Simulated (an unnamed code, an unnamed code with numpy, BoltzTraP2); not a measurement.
# Calculated records

```cif
data_lif
_symmetry_space_group_name_H-M 'P6_3mc'
_symmetry_Int_Tables_number 186
_cell_length_a 3.0305
_cell_length_b 3.0305
_cell_length_c 4.6546
_cell_angle_alpha 90.000
_cell_angle_beta 90.000
_cell_angle_gamma 120.000
_cell_volume 37.02
loop_
_atom_site_label
_atom_site_type_symbol
_atom_site_symmetry_multiplicity
_atom_site_Wyckoff_symbol
_atom_site_fract_x
_atom_site_fract_y
_atom_site_fract_z
_atom_site_occupancy
Li1 Li 2 b 0.33333 0.66667 0.38412 1
F1 F 2 b 0.33333 0.66667 0.99088 1
_calc_subject 'LiF: polar coupling, polarons and model mobilities'
_calc_method 'DFT LDA, scalar-relativistic, plane waves, PAW'
_calc_program 'unnamed code and the unnamed code with numpy post-processing'
_calc_settings_of_one_run 'cutoff 420 eV, 9×9×6 k-mesh, fixed occupations'
_calc_cost '3 runs, 38 s in all on 2 threads of Arm Neoverse V2, shared host (the runs of this entry)'
_calc_notes 'The continuum model cannot tell whether a carrier traps itself on a few atoms, as holes do in many halides and oxides. These are closed-form models on parabolic, isotropic bands, good for trends. They leave out intervalley, optical deformation and piezoelectric scattering, so where polar coupling is weak the mobilities can be several times too high, for holes up to ten times. Semilocal functionals usually give gaps that are too small, and light masses that are too light along with them.'
_calc_electron_polaron 'α = 3.23, binding 294 meV, Hellwarth mobility (polar modes) 11.2 cm²/Vs at 300 K'
_calc_hole_polaron 'α = 6.35, binding 624 meV, Hellwarth mobility (polar modes) 1.02 cm²/Vs at 300 K'
```

[Launcher and loader lines and one remark on files are left out of these logs.]

[Logs are printed without paths, hosts, clocks, repeated set-up lines and the standing remarks that a program may print on its own settings, such as how far it seeks lower states.]

[Hosts, paths, dates, database ids (printed as entryN), source tags and the programs' standing remarks are cut or masked in the printed files.]
